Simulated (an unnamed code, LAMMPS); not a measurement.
**Amorphous 29Ga2O3-71GeO2 (mol %) (86 atoms) under strain**

Aim: relax amorphous 29Ga2O3-71GeO2 (mol %) (86 atoms), then change its volume and shape to read moduli from the stress.

Method: Kohn-Sham DFT, PBE, PAW (set soft_2), plane waves, in the unnamed code.

## 1. Starting point

The cell holds 86 atoms: 14 Ga, 17 Ge and 55 O. Cell: a = 11.142 Å, b = 11.142 Å, c = 11.142 Å, α = 90.0°, β = 90.0°, γ = 90.0°. 86 atoms (14 Fe, 17 Ge, 55 O) placed at random at 3.54 g/cm³, melted at 5000 K for 10 ps at fixed volume with the Morse and Coulomb pair potential with partial charges (Pedone, Malavasi, Menziani, Cormack and Segre, J. Phys. Chem. B 110, 11780 (2006)). Quenched from 5000 K to 300 K at 100 K/ps and fixed volume, held 5 ps, then minimised at fixed cell. Then Fe was replaced by Ga and the cell scaled by 1.006 (the potential has no terms for the new elements, so the cell is a start for a DFT relaxation).

Limits known from the start: The quench rate of 100 K/ps is many orders above laboratory rates, so the cell is likely richer in defects and strain than a real sample. The starting topology of bonds comes from the classical model, and needn't be the one that DFT or experiment would give. The Brillouin zone is sampled at Γ only.

## 2. Single point at the start

The forces at the start show how far the geometry lies from a minimum of this functional.

The input, input.yaml:

```yaml
crystal:
  lattice:
    - [11.14215, 0.0, 0.0]
    - [0.0, 11.14215, 0.0]
    - [0.0, 0.0, 11.14215]
  atoms:
    - { symbol: Ga, position: [0.95911, 0.6622, 0.97939] }
    - { symbol: Ga, position: [0.66891, 0.9487, 0.11496] }
    - { symbol: Ga, position: [0.77538, 0.33057, 0.91073] }
    - { symbol: Ga, position: [0.42436, 0.7178, 0.7196] }
    - { symbol: Ga, position: [0.82181, 0.46937, 0.14733] }
    - { symbol: Ga, position: [0.12692, 0.90312, 0.97681] }
    - { symbol: Ga, position: [0.26574, 0.26676, 0.7335] }
    - { symbol: Ga, position: [0.16583, 0.72768, 0.75189] }
    - { symbol: Ga, position: [0.35924, 0.06074, 0.94636] }
    - { symbol: Ga, position: [0.8476, 0.90298, 0.87132] }
    - { symbol: Ga, position: [0.67918, 0.60984, 0.90918] }
    - { symbol: Ga, position: [0.61918, 0.06061, 0.84974] }
    - { symbol: Ga, position: [0.34974, 0.48794, 0.57419] }
    - { symbol: Ga, position: [0.03536, 0.42061, 0.92922] }
    - { symbol: Ge, position: [0.69312, 0.97162, 0.58495] }
    - { symbol: Ge, position: [0.57785, 0.22233, 0.12664] }
    - { symbol: Ge, position: [0.41812, 0.80132, 0.96952] }
    - { symbol: Ge, position: [0.61057, 0.68594, 0.48301] }
    - { symbol: Ge, position: [0.40926, 0.02134, 0.64907] }
    - { symbol: Ge, position: [0.91242, 0.80229, 0.21794] }
    - { symbol: Ge, position: [0.33554, 0.35451, 0.27057] }
    - { symbol: Ge, position: [0.03998, 0.31454, 0.25529] }
    - { symbol: Ge, position: [0.06316, 0.47606, 0.61741] }
    - { symbol: Ge, position: [0.13416, 0.01931, 0.60073] }
    - { symbol: Ge, position: [0.62389, 0.70467, 0.17778] }
    - { symbol: Ge, position: [0.05646, 0.15258, 0.86482] }
    - { symbol: Ge, position: [0.23855, 0.58934, 0.10864] }
    - { symbol: Ge, position: [0.9138, 0.06368, 0.38899] }
    - { symbol: Ge, position: [0.07378, 0.60928, 0.35642] }
    - { symbol: Ge, position: [0.59811, 0.35091, 0.71128] }
    - { symbol: Ge, position: [0.78389, 0.44143, 0.48114] }
    - { symbol: O, position: [0.97749, 0.01256, 0.88775] }
    - { symbol: O, position: [0.49114, 0.9433, 0.88802] }
    - { symbol: O, position: [0.67959, 0.36504, 0.57759] }
    - { symbol: O, position: [0.13765, 0.87882, 0.6624] }
    - { symbol: O, position: [0.78486, 0.43052, 0.32284] }
    - { symbol: O, position: [0.28316, 0.06098, 0.56737] }
    - { symbol: O, position: [0.7481, 0.95762, 0.73119] }
    - { symbol: O, position: [0.97997, 0.35319, 0.11512] }
    - { symbol: O, position: [0.97093, 0.72433, 0.34254] }
    - { symbol: O, position: [0.72941, 0.99416, 0.96855] }
    - { symbol: O, position: [0.50164, 0.15596, 0.00284] }
    - { symbol: O, position: [0.65312, 0.82982, 0.53026] }
    - { symbol: O, position: [0.18118, 0.07933, 0.94128] }
    - { symbol: O, position: [0.65604, 0.22972, 0.80075] }
    - { symbol: O, position: [0.69504, 0.31197, 0.06632] }
    - { symbol: O, position: [0.54592, 0.81197, 0.0897] }
    - { symbol: O, position: [0.72978, 0.58799, 0.49999] }
    - { symbol: O, position: [0.66211, 0.58518, 0.08917] }
    - { symbol: O, position: [0.15632, 0.30153, 0.86994] }
    - { symbol: O, position: [0.44201, 0.363, 0.6872] }
    - { symbol: O, position: [0.17761, 0.64252, 0.24372] }
    - { symbol: O, position: [0.10596, 0.58404, 0.50878] }
    - { symbol: O, position: [0.34871, 0.67552, 0.04691] }
    - { symbol: O, position: [0.561, 0.05309, 0.62596] }
    - { symbol: O, position: [0.30453, 0.45832, 0.15768] }
    - { symbol: O, position: [0.0535, 0.76962, 0.8759] }
    - { symbol: O, position: [0.93195, 0.25714, 0.87606] }
    - { symbol: O, position: [0.10793, 0.1293, 0.71342] }
    - { symbol: O, position: [0.28602, 0.61152, 0.68714] }
    - { symbol: O, position: [0.90188, 0.63048, 0.14372] }
    - { symbol: O, position: [0.78837, 0.0439, 0.48545] }
    - { symbol: O, position: [0.8047, 0.73696, 0.91097] }
    - { symbol: O, position: [0.6556, 0.45807, 0.8143] }
    - { symbol: O, position: [0.6363, 0.09235, 0.18893] }
    - { symbol: O, position: [0.04174, 0.52488, 0.76307] }
    - { symbol: O, position: [0.90289, 0.95219, 0.28136] }
    - { symbol: O, position: [0.52785, 0.69769, 0.86242] }
    - { symbol: O, position: [0.46617, 0.284, 0.21735] }
    - { symbol: O, position: [0.95469, 0.20181, 0.32316] }
    - { symbol: O, position: [0.31151, 0.91425, 0.03586] }
    - { symbol: O, position: [0.00506, 0.83567, 0.09304] }
    - { symbol: O, position: [0.75066, 0.80516, 0.18458] }
    - { symbol: O, position: [0.19418, 0.27994, 0.26488] }
    - { symbol: O, position: [0.49682, 0.62441, 0.57232] }
    - { symbol: O, position: [0.18987, 0.38144, 0.62333] }
    - { symbol: O, position: [0.58475, 0.68804, 0.32619] }
    - { symbol: O, position: [0.86046, 0.4881, 0.95236] }
    - { symbol: O, position: [0.04016, 0.46007, 0.31692] }
    - { symbol: O, position: [0.35231, 0.42405, 0.41032] }
    - { symbol: O, position: [0.37056, 0.11917, 0.77108] }
    - { symbol: O, position: [0.41711, 0.8694, 0.64518] }
    - { symbol: O, position: [0.9241, 0.42842, 0.55673] }
    - { symbol: O, position: [0.30364, 0.78972, 0.84672] }
    - { symbol: O, position: [0.11607, 0.56073, 0.01185] }
    - { symbol: O, position: [0.03219, 0.03583, 0.48801] }
kpoints:
  mp_grid: { grid: [1, 1, 1] }
hamiltonian:
  xc: pbe
scf:
  occupations: { method: fermi_dirac, width: 0.05 }
output:
  forces: true
```

Command:

```
$ dft run input.yaml --threads 4 --pin off --max-ram 8192MiB --backend cpu --events-out ev --progress --plain --runs-dir out
```

What it wrote:

```text
[...]
Pseudopotentials: kind: paw
Pseudopotential: Ga, paw, valence charge 13, recommended cutoff 420 eV (normal), Ga.paw
Pseudopotential: Ge, paw, valence charge 14, recommended cutoff 420 eV (normal), Ge.paw
Pseudopotential: O, paw, valence charge 6, recommended cutoff 420 eV (normal), O.paw
[... 5 lines on functional and potentials left out ...]
Crystal: 86 atoms, lattice volume = 1383.270 Å³
Basis set: ecut = 420 eV, 27081 PW (Γ), exchange–correlation on 150×150×150 points (8 copies of the dense FFT grid, shifted against one another)
Bands: 461, of which v1, the nominal top of the filled ones, is band 375 counted from 1 (374 counted from 0)
Symmetry: 1 space group operations
Space group: P1 (ITA 1), of the structure as read, at distance tolerance 1.1e-4 Å
k-points: 1
[... 7 lines on functional and potentials left out ...]
Initial density: superposition of atomic densities (neutral atoms: chi_scale 0, normalization atom), corrected by the library's trained network
Initial wavefunctions: pseudopotential atomic-orbital guess
[...]
SCF iter   1: F=—  HF=-157173.056817 eV  |F-HF|=—  |Δ(HF+E_count)|=         —  Δρ=3.22e-3  dr2=1.87e-1  ethr=1.77e-3  ⟨swp⟩=5.0  Hψ=1689  notcnv=0  defer=58
preconditioner: auto → Resta (q_TF=auto, 2.464 Å⁻¹)  ε∞=3.1  [insulator: Δε(μ)=0.753 eV  Ē_g=18.742 eV  σ=0.050 eV  W_gap=1.00  n_scr=364 (ndim 8)  ℏωp=27.3 eV  f_vac=0.275  D(μ)=0.05/eV (n_scr^D=0)  ε∞_Penn≈3.1  vacuum switching on, ρ_ref=2.5e-2 e/Å³]
SCF iter   2: F=—  HF=-157173.034567 eV  |F-HF|=—  |Δ(HF+E_count)|=   2.23e-2  Δρ=1.97e-3  dr2=3.21e-2  ethr=2.49e-5  ⟨swp⟩=2.0  Hψ=823  notcnv=0  defer=76
SCF iter   3: F=—  HF=-157173.032370 eV  |F-HF|=—  |Δ(HF+E_count)|=   2.20e-3  Δρ=8.42e-4  dr2=8.78e-3  ethr=4.28e-6  ⟨swp⟩=2.0  Hψ=662  notcnv=0  defer=49
automatic band count: iteration 3 solves 434 bands in place of 461: the levels show a gap, and the empty bands left out lie too high to hold charge; the band table lists the bands solved (type scf.n_extra_bands for more)
SCF iter   4: F=—  HF=-157173.032749 eV  |F-HF|=—  |Δ(HF+E_count)|=   3.79e-4  Δρ=3.23e-4  dr2=1.24e-3  ethr=1.17e-6  ⟨swp⟩=2.0  Hψ=628  notcnv=0  defer=49
SCF iter   5: F=—  HF=-157173.032811 eV  |F-HF|=—  |Δ(HF+E_count)|=   6.23e-5  Δρ=1.31e-4  dr2=2.16e-4  ethr=1.66e-7  ⟨swp⟩=2.0  Hψ=656  notcnv=0  defer=49
[...]
SCF iter   9: F=—  HF=-157173.030823 eV  |F-HF|=—  |Δ(HF+E_count)|=   1.72e-7  Δρ=2.88e-6  dr2=1.01e-7  ethr=1.41e-10  ⟨swp⟩=2.0  Hψ=662  notcnv=0  defer=49
SCF iter  10: F=-157173.030823 eV  HF=-157173.030823 eV  |F-HF|=2.24e-9  |Δ(HF+E_count)|=   5.65e-8  Δρ=1.25e-6  dr2=1.86e-8  ethr=1.33e-11  ⟨swp⟩=3.0  Hψ=1185  notcnv=0
SCF 1 converged in 10 iterations: F = -157173.030823 eV  dr2 = 1.86e-8
[...]
SCF converged after 10 iterations
Free energy (F): -157173.030823 eV
Harris-Foulkes:  -157173.030823 eV  (|F-HF|=2.24e-9)
Internal energy: -157173.027504 eV  (E = F + TS)
E sigma→0 (E₀):  -157173.029164 eV
Entropy (-TS):   -0.003319 eV (-0.039 meV/atom)
Fermi energy:    3.667615 eV
--- Per-component energies (eV) ---
[...]
Σ components = -157173.030823   (vs F -157173.030823, Δ=0.00e0)
--- Forces (eV/Å), atoms counted from 1 ---
  atom   1  Ga    -0.04622531     0.84587445     1.27351461
  atom   2  Ga    -0.41113277     0.40597858    -0.00582140
  atom   3  Ga    -0.47760029    -0.14994816    -0.10423206
  atom   4  Ga    -0.24608271     0.60787958    -0.10017749
[...]
atom  86  O      0.19417649    -0.00149283    -0.41419692
  max |Σ_I F_I| component: 2.76e-5 eV/Å
```

The job ended after 11 s (4 threads of Intel Xeon Platinum 8488C (Sapphire Rapids), shared host; peak memory 2.1 GiB).

Reading the cycles: dr2 is the Hartree energy of the density residual (eV), the measure of convergence; HF is the Harris–Foulkes estimate of the energy, which meets the free energy F at convergence.

The r.m.s. force at the start is 0.84 eV/Å.

(Part 1 of 4 ends here.)

[Logs are printed without paths, hosts, clocks, repeated set-up lines and the standing remarks that a program may print on its own settings, such as how far it seeks lower states.]

[Hosts, paths, dates, database ids (printed as entryN), source tags and the programs' standing remarks are cut or masked in the printed files.]
